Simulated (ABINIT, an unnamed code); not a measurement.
# Lattice dynamics of NbC (Niobocarbide) in two programs, part 2 of 4

Aim: the phonon dispersion of NbC (Niobocarbide), checked by a second program.

ABINIT 10.8.3; DFT PBE, scalar-relativistic, plane waves, PseudoDojo norm-conserving pseudopotentials.

So far. Step 3 (Relaxation): The volume changes by +1.2 % in this run and stands +1.2 % from the first cell. Step 4 (Ground state): The cell stands at -0.75 GPa: the relaxation ran with a smoothed and higher cutoff, and the difference is a stress of the finite basis. The relaxed cell has a = 4.486 Å (conventional setting).

**5. Linear response at Γ**

At q = 0 one unit cell holds all displacements. The response is solved for single atoms along the cell's directions, and symmetry skips those that follow from others. The crystal is treated as a metal, which screens a static field, so no field response is asked.

Contents of dfpt_gamma.abi:

```

# common to the responses
getwfk_filepath "gso_WFK"
kptopt 2
nqpt 1
qpt 0.0 0.0 0.0
asr 0
chneut 0

# displacements
rfphon 1
rfatpol 1 2
rfdir 1 1 1
tolvrs 1.0d-10
prtwf 0
prtpot 1

# basis, mesh and filling
ecut 37.0
ngkpt 10 10 10
nshiftk 1
shiftk 0.0 0.0 0.0
istwfk *1
occopt 7
tsmear 0.01
nband 15
nstep 100
diemac 1000000.0
prtebands 0
prtgsr 0

# cell and atoms
acell 5.994742555 5.994742555 5.994742555
rprim 
    0.0 0.7071067812 0.7071067812
    0.7071067812 0.0 0.7071067812
    0.7071067812 0.7071067812 0.0
ntypat 2
znucl 41 6
natom 2
typat 1 2
xred 
    0.0 0.0 0.0
    0.5 0.5 0.5
pp_dirpath "./pseudo"
pseudos "Nb.upf, C.upf"
```

Launch:

```sh
$ OMP_NUM_THREADS=1 mpirun -n 4 abinit dfpt_gamma.abi > dfpt_gamma.log
```

Numbers of over 12 decimals in the logs are rounded to 6 here.

dfpt_gamma.abo, the main output file:

```text
[banners, grids, parts of the stress and lines that vanish by symmetry left out]
- input  file    -> dfpt_gamma.abi
- output file    -> dfpt_gamma.abo
- root for input  files -> dfpt_gammai
- root for output files -> dfpt_gammao

 Symmetries : space group Fm -3 m (#225); Bravais cF (face-center cubic)
================================================================================
 Values of the parameters that define the memory need of the present run (RF).
     intxc =       0      iscf =       7    lmnmax =       6     lnmax =       6
     mgfft =      36  mpssoang =       3    mqgrid =    3001     natom =       2
  nloc_mem =       1    nspden =       1   nspinor =       1    nsppol =       1
      nsym =      48    n1xccc =    2501    ntypat =       2    occopt =       7
   xclevel =       2
-    mband =          15        mffmem =           1         mkmem =         126
-   mkqmem =         126        mk1mem =         126           mpw =        1660
      nfft =       46656          nkpt =         504
- my_mband =          15
================================================================================
================================================================================

--------------------------------------------------------------------------------
------------- Echo of variables that govern the present computation ------------
--------------------------------------------------------------------------------
-
- outvars: echo of selected default values
-   iomode0 =  0 , fftalg0 =312 , wfoptalg0 =  0
-
- outvars: echo of global parameters not present in the input file
-  max_nthreads =    1
-
 -outvars: echo values of preprocessed input variables
 [... echo left out ...]
================================================================================

 chkinp: Checking input parameters for consistency.

[...]
== DATASET  1 ==================================================================
-   mpi_nproc: 4, omp_nthreads: 1 (-1 if OMP is not activated)

--- !DatasetInfo
iteration_state: {dtset: 1, }
dimensions: {natom: 2, nkpt: 504, mband: 15, nsppol: 1, nspinor: 1, nspden: 1, mpw: 1660, }
cutoff_energies: {ecut:  37.0, pawecutdg:  -1.0, }
electrons: {nelect:   1.70000000E+01, charge:   0.00000000E+00, occopt:   7.00000000E+00, tsmear:   1.00000000E-02, }
meta: {optdriver: 1, rfphon: 1, }
...

 mkfilename: getwfk from: gso_WFK

 Real(R)+Recip(G) space primitive vectors, cartesian coordinates (Bohr,Bohr^-1):
 R(1)=  0.0000000  4.2389231  4.2389231  G(1)= -0.1179545  0.1179545  0.1179545
 R(2)=  4.2389231  0.0000000  4.2389231  G(2)=  0.1179545 -0.1179545  0.1179545
 R(3)=  4.2389231  4.2389231  0.0000000  G(3)=  0.1179545  0.1179545 -0.1179545
 Unit cell volume ucvol=  1.5233392E+02 bohr^3
 Angles (23,13,12)=  6.00000000E+01  6.00000000E+01  6.00000000E+01 degrees
 setup1 : take into account q-point for computing boxcut.

 getcut: wavevector=  0.0000  0.0000  0.0000  ngfft=  36  36  36
         ecut(hartree)=     37.000   => boxcut(ratio)=   2.19314

--- Pseudopotential description ------------------------------------------------
- pspini: atom type   1  psp file is ./pseudo/Nb.upf

- pspini: atom type   2  psp file is ./pseudo/C.upf

   3.40315009E+02                                ecore*ucvol(ha*bohr**3)
--------------------------------------------------------------------------------

 ==>  initialize data related to q vector <==

 The list of irreducible perturbations for this q vector is:
    1)    idir= 1    ipert=   1
    2)    idir= 1    ipert=   2

[...]
The perturbation idir=   2  ipert=   1 is
 symmetric of a previously calculated perturbation.
 So, its SCF calculation is not needed.

 The perturbation idir=   3  ipert=   1 is
 symmetric of a previously calculated perturbation.
 So, its SCF calculation is not needed.

 The perturbation idir=   2  ipert=   2 is
 symmetric of a previously calculated perturbation.
 So, its SCF calculation is not needed.

 The perturbation idir=   3  ipert=   2 is
 symmetric of a previously calculated perturbation.
 So, its SCF calculation is not needed.

--------------------------------------------------------------------------------
 Perturbation wavevector (in red.coord.)   0.000000  0.000000  0.000000
 Perturbation : displacement of atom   1   along direction   1
 Found     4 symmetries that leave the perturbation invariant.

[...]
dfpt_looppert : total number of electrons, from k and k+q
  fully or partially occupied states are    1.700000E+01 and    1.700000E+01.
 Initialisation of the first-order wave-functions :
  ireadwf=   0

--- !BeginCycle
iteration_state: {dtset: 1, }
solver: {iscf: 7, nstep: 100, nline: 4, wfoptalg: 0, }
tolerances: {tolvrs: 1.00E-10, }
...

     iter   2DEtotal(Ha)        deltaE(Ha) residm    vres2
-ETOT  1   4.518899     -1.995E+03 1.090E+01 7.784E+02
 ETOT  2   3.898211     -6.207E-01 2.296E-01 3.227E+01
 ETOT  3   3.884061     -1.415E-02 3.140E-03 2.334E+00
 ETOT  4   3.883284     -7.770E-04 5.024E-04 2.380E-02
 ETOT  5   3.883278     -6.233E-06 1.178E-05 2.205E-04
[...]
At SCF step    9       vres2   =  1.08E-11 < tolvrs=  1.00E-10 =>converged.
[...]
Mean square residual over all n,k,spin=   38.043E-14; max=  65.276E-11

 Thirteen components of 2nd-order total energy (hartree) are
 1,2,3: 0th-order hamiltonian combined with 1st-order wavefunctions
     kin0=   1.54128043E+03 eigvalue=   9.19433339E+01  local=  -1.24047064E+03
 4,5,6: 1st-order hamiltonian combined with 1st and 0th-order wfs
 loc psp =  -1.81919063E+03  Hartree=   4.89247891E+02     xc=  -1.27017528E+02
 note that "loc psp" includes a xc core correction that could be resolved
 7,8,9: eventually, occupation + non-local contributions
    edocc=   2.80911481E+02     enl0=   9.59330536E+02   enl1=  -2.17126037E+03
 1-9 gives the relaxation energy (to be shifted if some occ is /=2.0)
   erelax=  -1.99522550E+03
 10,11,12 Non-relaxation  contributions : frozen-wavefunctions and Ewald
 fr.local=   8.66715724E+02 fr.nonlo=   1.08202942E+03  Ewald=   5.13850063E+01
 13,14 Frozen wf xc core corrections (1) and (2)
 frxc 1  =  -1.67747362E+02  frxc 2 =   1.66725991E+02
 Resulting in :
 2DEtotal=    0.3883277748E+01 Ha. Also 2DEtotal=    0.105669370694E+03 eV
    (2DErelax=   -1.9952255028E+03 Ha. 2DEnonrelax=    1.9991087806E+03 Ha)
    (  non-var. 2DEtotal :    3.8832781418E+00 Ha)

[...]
Perturbation wavevector (in red.coord.)   0.000000  0.000000  0.000000
 Perturbation : displacement of atom   2   along direction   1
 Found     4 symmetries that leave the perturbation invariant.

--------------------------------------------------------------------------------

--------------------------------------------------------------------------------

 dfpt_looppert : total number of electrons, from k and k+q
  fully or partially occupied states are    1.700000E+01 and    1.700000E+01.
 Initialisation of the first-order wave-functions :
  ireadwf=   0

--- !BeginCycle
iteration_state: {dtset: 1, }
solver: {iscf: 7, nstep: 100, nline: 4, wfoptalg: 0, }
tolerances: {tolvrs: 1.00E-10, }
...

     iter   2DEtotal(Ha)        deltaE(Ha) residm    vres2
-ETOT  1   5.025486     -5.573E+02 2.645E+00 4.261E+03
[...]
ETOT  8   3.884311     -2.991E-09 2.360E-08 6.443E-09
 ETOT  9   3.884311     -6.139E-12 1.064E-09 3.130E-11

 At SCF step    9       vres2   =  3.13E-11 < tolvrs=  1.00E-10 =>converged.
[...]
Mean square residual over all n,k,spin=   55.383E-14; max=  10.644E-10

 Thirteen components of 2nd-order total energy (hartree) are
 1,2,3: 0th-order hamiltonian combined with 1st-order wavefunctions
     kin0=   5.79978353E+02 eigvalue=  -4.45596958E+01  local=  -1.92790862E+02
 4,5,6: 1st-order hamiltonian combined with 1st and 0th-order wfs
 loc psp =  -2.37199498E+02  Hartree=   5.67918812E+01     xc=  -1.88878805E+01
 note that "loc psp" includes a xc core correction that could be resolved
 7,8,9: eventually, occupation + non-local contributions
    edocc=   1.69712775E+01     enl0=   1.60974800E+02   enl1=  -8.79756249E+02
 1-9 gives the relaxation energy (to be shifted if some occ is /=2.0)
   erelax=  -5.58477874E+02
 10,11,12 Non-relaxation  contributions : frozen-wavefunctions and Ewald
 fr.local=   6.89543090E+01 fr.nonlo=   4.44873506E+02  Ewald=   5.13850063E+01
 13,14 Frozen wf xc core corrections (1) and (2)
 frxc 1  =  -1.80824121E+01  frxc 2 =   1.52317751E+01
 Resulting in :
 2DEtotal=    0.3884311037E+01 Ha. Also 2DEtotal=    0.105697487923E+03 eV
    (2DErelax=   -5.5847787363E+02 Ha. 2DEnonrelax=    5.6236218467E+02 Ha)
    (  non-var. 2DEtotal :    3.8843112013E+00 Ha)

[...]
---- first-order wavefunction calculations are completed ----

 ==> Compute Derivative Database <==

 [... matrices left out ...]
  Phonon wavevector (reduced coordinates) :  0.00000  0.00000  0.00000
 Phonon energies in Hartree :
   2.967371E-05  2.967371E-05  2.967371E-05  2.360896E-03  2.360896E-03
   2.360896E-03
 Phonon frequencies in cm-1    :
-  6.512627E+00  6.512627E+00  6.512627E+00  5.181568E+02  5.181568E+02
-  5.181568E+02

== END DATASET(S) ==============================================================
================================================================================

 -outvars: echo values of variables after computation
            acell      5.9947425550E+00  5.9947425550E+00  5.9947425550E+00 Bohr
           etotal      3.8843110368E+00
            fcart      0.0000000000E+00  0.0000000000E+00  0.0000000000E+00
           strten      0.0000000000E+00  0.0000000000E+00  0.0000000000E+00
================================================================================
```

On 4 MPI ranks of Intel Xeon 6975P-C (Granite Rapids), shared host.

This step gave:

```yaml
largest_acoustic_frequency_at_the_zone_centre_before_the_sum_rule: 6.51 cm⁻¹
highest_optical_zone_centre_mode_no_lo_to_term: 518.2 cm⁻¹
lowest_optical_zone_centre_mode: 518.2 cm⁻¹
```

The acoustic modes at Γ come out as far as 6.5 cm⁻¹ from zero, where they should vanish, a small numerical error.

**6. Phonons on a q mesh**

Linear response treats each wavevector of the 2×2×2 mesh in the unit cell; the first-order potentials are kept for the electron-phonon matrix elements.

Contents of dfpt_q.abi:

```
ndtset 2

# wavevectors
qpt1 0.5 0.0 0.0
qpt2 0.5 0.5 0.0

# displacements
getwfk_filepath "gso_WFK"
getwfq_filepath "gso_WFK"
kptopt 3
nqpt 1
rfphon 1
rfatpol 1 2
rfdir 1 1 1
tolvrs 1.0d-10
prtwf 0
prtpot 1

# basis, mesh and filling
ecut 37.0
ngkpt 10 10 10
nshiftk 1
shiftk 0.0 0.0 0.0
istwfk *1
occopt 7
tsmear 0.01
nband 15
nstep 100
diemac 1000000.0
prtebands 0
prtgsr 0

# cell and atoms
acell 5.994742555 5.994742555 5.994742555
rprim 
    0.0 0.7071067812 0.7071067812
    0.7071067812 0.0 0.7071067812
    0.7071067812 0.7071067812 0.0
ntypat 2
znucl 41 6
natom 2
typat 1 2
xred 
    0.0 0.0 0.0
    0.5 0.5 0.5
pp_dirpath "./pseudo"
pseudos "Nb.upf, C.upf"
```

Launch:

```sh
$ OMP_NUM_THREADS=1 mpirun -n 4 abinit dfpt_q.abi > dfpt_q.log
```

dfpt_q.abo, the main output file:

```text
[banners, grids, parts of the stress and lines that vanish by symmetry left out]
- input  file    -> dfpt_q.abi
- output file    -> dfpt_q.abo
- root for input  files -> dfpt_qi
[...]
DATASET    1 : space group Fm -3 m (#225); Bravais cF (face-center cubic)
[...]
nfft =       46656          nkpt =        1000
[...]
DATASET    2 : space group Fm -3 m (#225); Bravais cF (face-center cubic)
[...]
nfft =       46656          nkpt =        1000
[...]
== DATASET  1 ==================================================================
[...]
cutoff_energies: {ecut:  37.0, pawecutdg:  -1.0, }
[...]
Perturbation : displacement of atom   1   along direction   1
[...]
-ETOT  1   6.086410     -2.304E+03 1.064E+01 2.571E+04
 ETOT  2   6.564199      4.778E-01 1.964E-01 2.883E+04
 ETOT  3   2.602103     -3.962E+00 5.716E-03 9.472E+01
 ETOT  4   2.588788     -1.332E-02 1.944E-04 2.846E-01
 ETOT  5   2.588717     -7.090E-05 9.876E-06 9.668E-03
[...]
At SCF step   12       vres2   =  1.93E-11 < tolvrs=  1.00E-10 =>converged.
[...]
Perturbation : displacement of atom   1   along direction   2
[...]
-ETOT  1   1.912789     -2.020E+03 1.106E+01 2.196E+02
[...]
At SCF step    9       vres2   =  7.39E-12 < tolvrs=  1.00E-10 =>converged.
[...]
Perturbation : displacement of atom   2   along direction   1
[...]
-ETOT  1   11.996058836290     -5.798E+02 2.366E+00 5.521E+04
[...]
At SCF step   11       vres2   =  3.28E-11 < tolvrs=  1.00E-10 =>converged.
[...]
Perturbation : displacement of atom   2   along direction   2
[...]
-ETOT  1   6.825069     -5.577E+02 1.704E+00 5.322E+03
[...]
At SCF step   11       vres2   =  1.88E-12 < tolvrs=  1.00E-10 =>converged.
[...]
Phonon wavevector (reduced coordinates) :  0.50000  0.00000  0.00000
 Phonon energies in Hartree :
[...]
Phonon frequencies in cm-1    :
-  1.055158E+02  1.055158E+02  1.586379E+02  5.800904E+02  5.800904E+02
-  6.441564E+02
[...]
== DATASET  2 ==================================================================
[...]
cutoff_energies: {ecut:  37.0, pawecutdg:  -1.0, }
[...]
Perturbation : displacement of atom   1   along direction   1
[...]
-ETOT  1   7.740771     -2.202E+03 1.052E+01 4.947E+03
[...]
At SCF step   11       vres2   =  1.09E-11 < tolvrs=  1.00E-10 =>converged.
[...]
Perturbation : displacement of atom   2   along direction   1
[...]
-ETOT  1   7.447027     -5.748E+02 2.826E+00 1.831E+04
[...]
ETOT 10   5.014547     -1.567E-10 4.232E-11 2.147E-09
 ETOT 11   5.014547      2.615E-12 5.202E-12 1.923E-11
 At SCF step   11       vres2   =  1.92E-11 < tolvrs=  1.00E-10 =>converged.
[...]
Phonon wavevector (reduced coordinates) :  0.50000  0.50000  0.00000
 Phonon energies in Hartree :
[...]
Phonon frequencies in cm-1    :
-  2.035812E+02  2.035812E+02  2.356325E+02  5.359110E+02  5.359110E+02
-  5.785090E+02
[...]
strten1     0.0000000000E+00  0.0000000000E+00  0.0000000000E+00
           strten2     0.0000000000E+00  0.0000000000E+00  0.0000000000E+00
================================================================================
```

Hardware: 4 MPI ranks.

Numbers from this step:

- lowest mode on the q mesh (acoustic ones at the zone centre apart): 105.5 cm⁻¹

Frequencies (cm⁻¹) before the sum rule at the irreducible wavevectors but Γ, which is solved apart; negative means imaginary. Frequencies by wavevector:

```csv
q (fractions),star,mode 1,mode 2,mode 3,mode 4,mode 5,mode 6
0.5 0 0,4,105.5,105.5,158.6,580.1,580.1,644.2
0.5 0.5 0,3,203.6,203.6,235.6,535.9,535.9,578.5
```

(Continued in part 3 of 4.)

[Host names and launcher messages were left out of these logs when they were recorded.]

[Logs are printed without paths, hosts, clocks, repeated set-up lines and the standing remarks that a program may print on its own settings, such as how far it seeks lower states.]

[Hosts, paths, dates, database ids (printed as entryN), source tags and the programs' standing remarks are cut or masked in the printed files.]
